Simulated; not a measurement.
# Cost against accuracy in the optics of YCl (model structure), part 2 of 2

How far do the settings move the optical read-outs of YCl (model structure)? The structure is a model built here, which may or may not match a known phase.

DFT, PBE, plane-wave PAW, default files, scalar-relativistic, independent-particle optical response without local fields.

So far. Step 4 (Line width, 0.3 eV): The strongest peak goes from 5.44 to 5.71 eV, at about the same cost. Step 6 (Functional LDA): The strongest peak goes from 5.44 to 6.04 eV, at about the same cost.

## Step 7: Functional r2SCAN (continued)

Level of this step: DFT, r2SCAN, plane-wave PAW, default files, scalar-relativistic, independent-particle optical response without local fields.

The absorbance of the free sheet has structure finer than the step of the table below, so its rows give means over 0.25 eV, whole bins alone (the curve runs from 0.3 to 10 eV). Peaks (eV: height): base run 2.400: 12.6, 5.450: 15.4, 5.700: 13.7, 6.150: 15.1, 7.000: 10.00, 7.800: 12.2, 8.900: 13.8; functional r2SCAN 2.600: 13.5, 5.950: 15.2, 6.600: 17.7, 7.650: 10.7, 8.450: 12.2, 9.000: 11.9, 9.650: 14.5.

The runs together. Table of absorbance of the free sheet by photon energy; means over each step:

| photon energy (eV) | base run (%) | functional r2SCAN (%) |
| --- | --- | --- |
| 0.50 | 2.16 | 1.48 |
| 0.75 | 0.779 | 0.701 |
| 1.00 | 0.368 | 0.425 |
| 1.25 | 0.334 | 0.241 |
| 1.50 | 1.24 | 0.589 |
| 1.75 | 2.16 | 1.20 |
| 2.00 | 2.76 | 2.01 |
| 2.25 | 6.44 | 2.62 |
| 2.50 | 11.1 | 7.60 |
| 2.75 | 10.5 | 11.0 |
| 3.00 | 8.46 | 8.93 |
| 3.25 | 4.94 | 8.34 |
| 3.50 | 3.35 | 5.07 |
| 3.75 | 2.85 | 3.61 |
| 4.00 | 3.30 | 3.24 |
| 4.25 | 3.58 | 3.06 |
| 4.50 | 5.40 | 3.53 |
| 4.75 | 8.19 | 4.72 |
| 5.00 | 6.79 | 6.21 |
| 5.25 | 9.31 | 8.30 |
| 5.50 | 13.4 | 5.00 |
| 5.75 | 12.9 | 8.98 |
| 6.00 | 12.9 | 12.5 |
| 6.25 | 8.83 | 13.0 |
| 6.50 | 5.85 | 14.4 |
| 6.75 | 7.12 | 8.03 |
| 7.00 | 9.34 | 6.07 |
| 7.25 | 7.86 | 5.40 |
| 7.50 | 8.29 | 8.01 |
| 7.75 | 11.4 | 8.92 |
| 8.00 | 10.1 | 6.94 |
| 8.25 | 10.8 | 9.00 |
| 8.50 | 10.7 | 11.6 |
| 8.75 | 11.5 | 10.0 |
| 9.00 | 13.2 | 11.6 |
| 9.25 | 11.8 | 10.3 |
| 9.50 | 10.5 | 12.1 |
| 9.75 | 8.93 | 13.9 |

The strongest peak goes from 5.44 to 6.59 eV, at 2.3 times the base run's time.

## Step 8: Open boundary along the normal

Images of the sheet along the normal can still act on each other, so their distance or their coupling is changed.

This step: DFT, PBE, plane-wave PAW, default files, scalar-relativistic, independent-particle optical response without local fields.

input.yaml reads:

```yaml
crystal:
  lattice:
    - [3.7440196331, 0.0, 0.0]
    - [1.8720098165, 3.2424161145, 0.0]
    - [0.0, 0.0, 21.34]
  atoms:
    - { symbol: "Y", position: [0.6666666667, 0.6666666667, 0.4333672839] }
    - { symbol: "Y", position: [0.3333333333, 0.3333333333, 0.5666327161] }
    - { symbol: Cl, position: [0.0, 0.0, 0.3513561691] }
    - { symbol: Cl, position: [0.0, 0.0, 0.6486438309] }
  periodic: [true, true, false]
kpoints:
  mp_grid: { grid: [11, 11, 1] }
scf:
  occupations: { method: fermi_dirac, width: 0.05 }
hamiltonian:
  xc: pbe
  pseudopotentials: { kind: paw }
output:
  optics:
    e_range: [0, 10]
    de: 0.05
    sigma: 0.05
    drude_damping: 0.03
    nscf_kmesh: { grid: [21, 21, 1] }
    bands: { spectra_wanted_up_to: 10 }
```

Command:

```
$ dft run input.yaml --threads 4 --pin off --max-ram 8192MiB --backend cpu --events-out ev --progress --plain --runs-dir out
```

Numbers of over 12 decimals in the logs are rounded to 6 here.

The log of the run:

```text
[...]
Crystal: 4 atoms, lattice volume = 442.955 Å³
Basis set: ecut = 420 eV, 8713 PW (Γ)
Bands: 22, of which v1, the nominal top of the filled ones, is band 18 counted from 1 (17 counted from 0)
[...]
k-points: 16 of 121
[...]
SCF 1 converged in 12 iterations: F = -9862.258089 eV  dr2 = 1.56e-12
[...]
SCF converged after 12 iterations
Free energy (F): -9862.258089 eV
[...]
Fermi energy:    -4.679825 eV
[...]
(head of the table of spectra)
# intraband_term = drude
# n_periodic_directions = 2
[...]
# eps1_interband_at_0_completed(xx yy zz) = 58.535053 58.535053 5.493207
# k_sum = mesh_cells
# eps2_relative_error = 0.0026
# drude_weight_relative_error = 0.0099
# eps1_interband_at_0_relative_error = 0.0095
# f_sum_interband_n_eff(xx yy zz) = 28.525392 28.525392 28.799847
# f_sum_interband_n_eff_momentum_only(xx yy zz) = 32.268517 32.268517 32.562852
# fermi_ev = -4.679907
# fermi_mp_grid = 21 21 1
# fermi_mp_shift = 0 0 0
# occupation_method = fermi_dirac
# smearing_width_ev = 5e-2
# drude_damping_ev = 3e-2
[...]
# drude_plasma_energy_ev(xx yy zz) = 0.766600 0.766600 0.000000
# f_sum_intraband_n_eff(xx yy zz) = 0.188792 0.188792 0.000000
# f_sum_n_eff(xx yy zz) = 28.714184 28.714184 28.799847 of n_electrons = 36.000000
```

The job ended after 1.7 min (4 threads of Intel Xeon Platinum 8488C (Sapphire Rapids), shared host; peak memory 2.2 GiB).

This step gave:

* strongest absorbance peak: 5.441 eV
* peak absorbance: 15.47 %
* bands summed: 70
* spectra valid up to: 15.34 eV
* program's estimate of the k-sum error in Im epsilon: 0.26 %
* electrons in the f-sum: 28.71

The absorbance of the free sheet has structure finer than the step of the table below, so its rows give means over 0.5 eV, whole bins alone (the curve runs from 0.3 to 10 eV). Peaks (eV: height): base run 2.40: 12.6, 5.45: 15.4, 5.70: 13.7, 6.15: 15.1, 7.00: 10.00, 7.80: 12.2, 8.90: 13.8; open boundary along the normal 2.40: 12.6, 5.45: 15.4, 5.70: 13.7, 6.15: 15.1, 7.00: 10.2, 7.80: 11.9, 8.90: 13.7.

The runs together. The absorbance of the free sheet by photon energy; means over each step:

| photon energy (eV) | base run (%) | open boundary along the normal (%) |
| --- | --- | --- |
| 1.0 | 0.398 | 0.398 |
| 1.5 | 1.21 | 1.21 |
| 2.0 | 2.83 | 2.83 |
| 2.5 | 10.4 | 10.4 |
| 3.0 | 8.38 | 8.38 |
| 3.5 | 3.48 | 3.48 |
| 4.0 | 3.17 | 3.17 |
| 4.5 | 5.48 | 5.48 |
| 5.0 | 7.18 | 7.18 |
| 5.5 | 13.0 | 13.0 |
| 6.0 | 12.7 | 12.7 |
| 6.5 | 5.80 | 5.77 |
| 7.0 | 9.01 | 9.06 |
| 7.5 | 8.73 | 8.68 |
| 8.0 | 10.6 | 10.7 |
| 8.5 | 10.7 | 10.5 |
| 9.0 | 12.8 | 13.0 |
| 9.5 | 10.4 | 10.5 |

The strongest peak stays at 5.44 eV, at 2.5 times the base run's time.

## Step 9: The ladder

Missteps, static runs and runs along another axis are left out of this table.

Times are for 4 threads of Intel Xeon Platinum 8488C (Sapphire Rapids), shared host. Results by setting:

| no. | run | strongest absorbance peak (eV) | time | memory (GiB) |
| --- | --- | --- | --- | --- |
| 1 | spectrum | 5.441 | 41 s | 1.7 |
| 2 | line width, 0.3 eV | 5.710 | 46 s | 1.6 |
| 3 | functional LDA | 6.039 | 41 s | 1.6 |
| 4 | functional r2SCAN | 6.590 | 96 s | 2.3 |
| 5 | open boundary along the normal | 5.441 | 1.7 min | 2.2 |

## Step 10: Summary of results

```yaml
strongest_absorbance_peak: 5.44 eV
peak_absorbance: 15.5 %
```

**Reading.** In the base run the highest peak of the absorbance, the carriers’ rise at the lowest energies apart, is 15.5 % of normally incident light, at 5.44 eV (E ∥ x, up to 10 eV). The carriers' damping of 0.03 eV is typed, not computed; it shapes the response at the lowest energies. In the base run the cell is 21.3 Å high, and the in-plane polarisability is (ε − 1) times that height over 4π; a run in another cell uses its own height. Bands touch or overlap by little at this level, so the carriers are few and their weight hangs on smearing, mesh and functional. The Fermi-Dirac width of 0.05 eV acts as an electron temperature of 580 K in the carriers' term.

[Logs are printed without paths, hosts, clocks, repeated set-up lines and the standing remarks that a program may print on its own settings, such as how far it seeks lower states.]

[Hosts, paths, dates, database ids (printed as entryN), source tags and the programs' standing remarks are cut or masked in the printed files.]
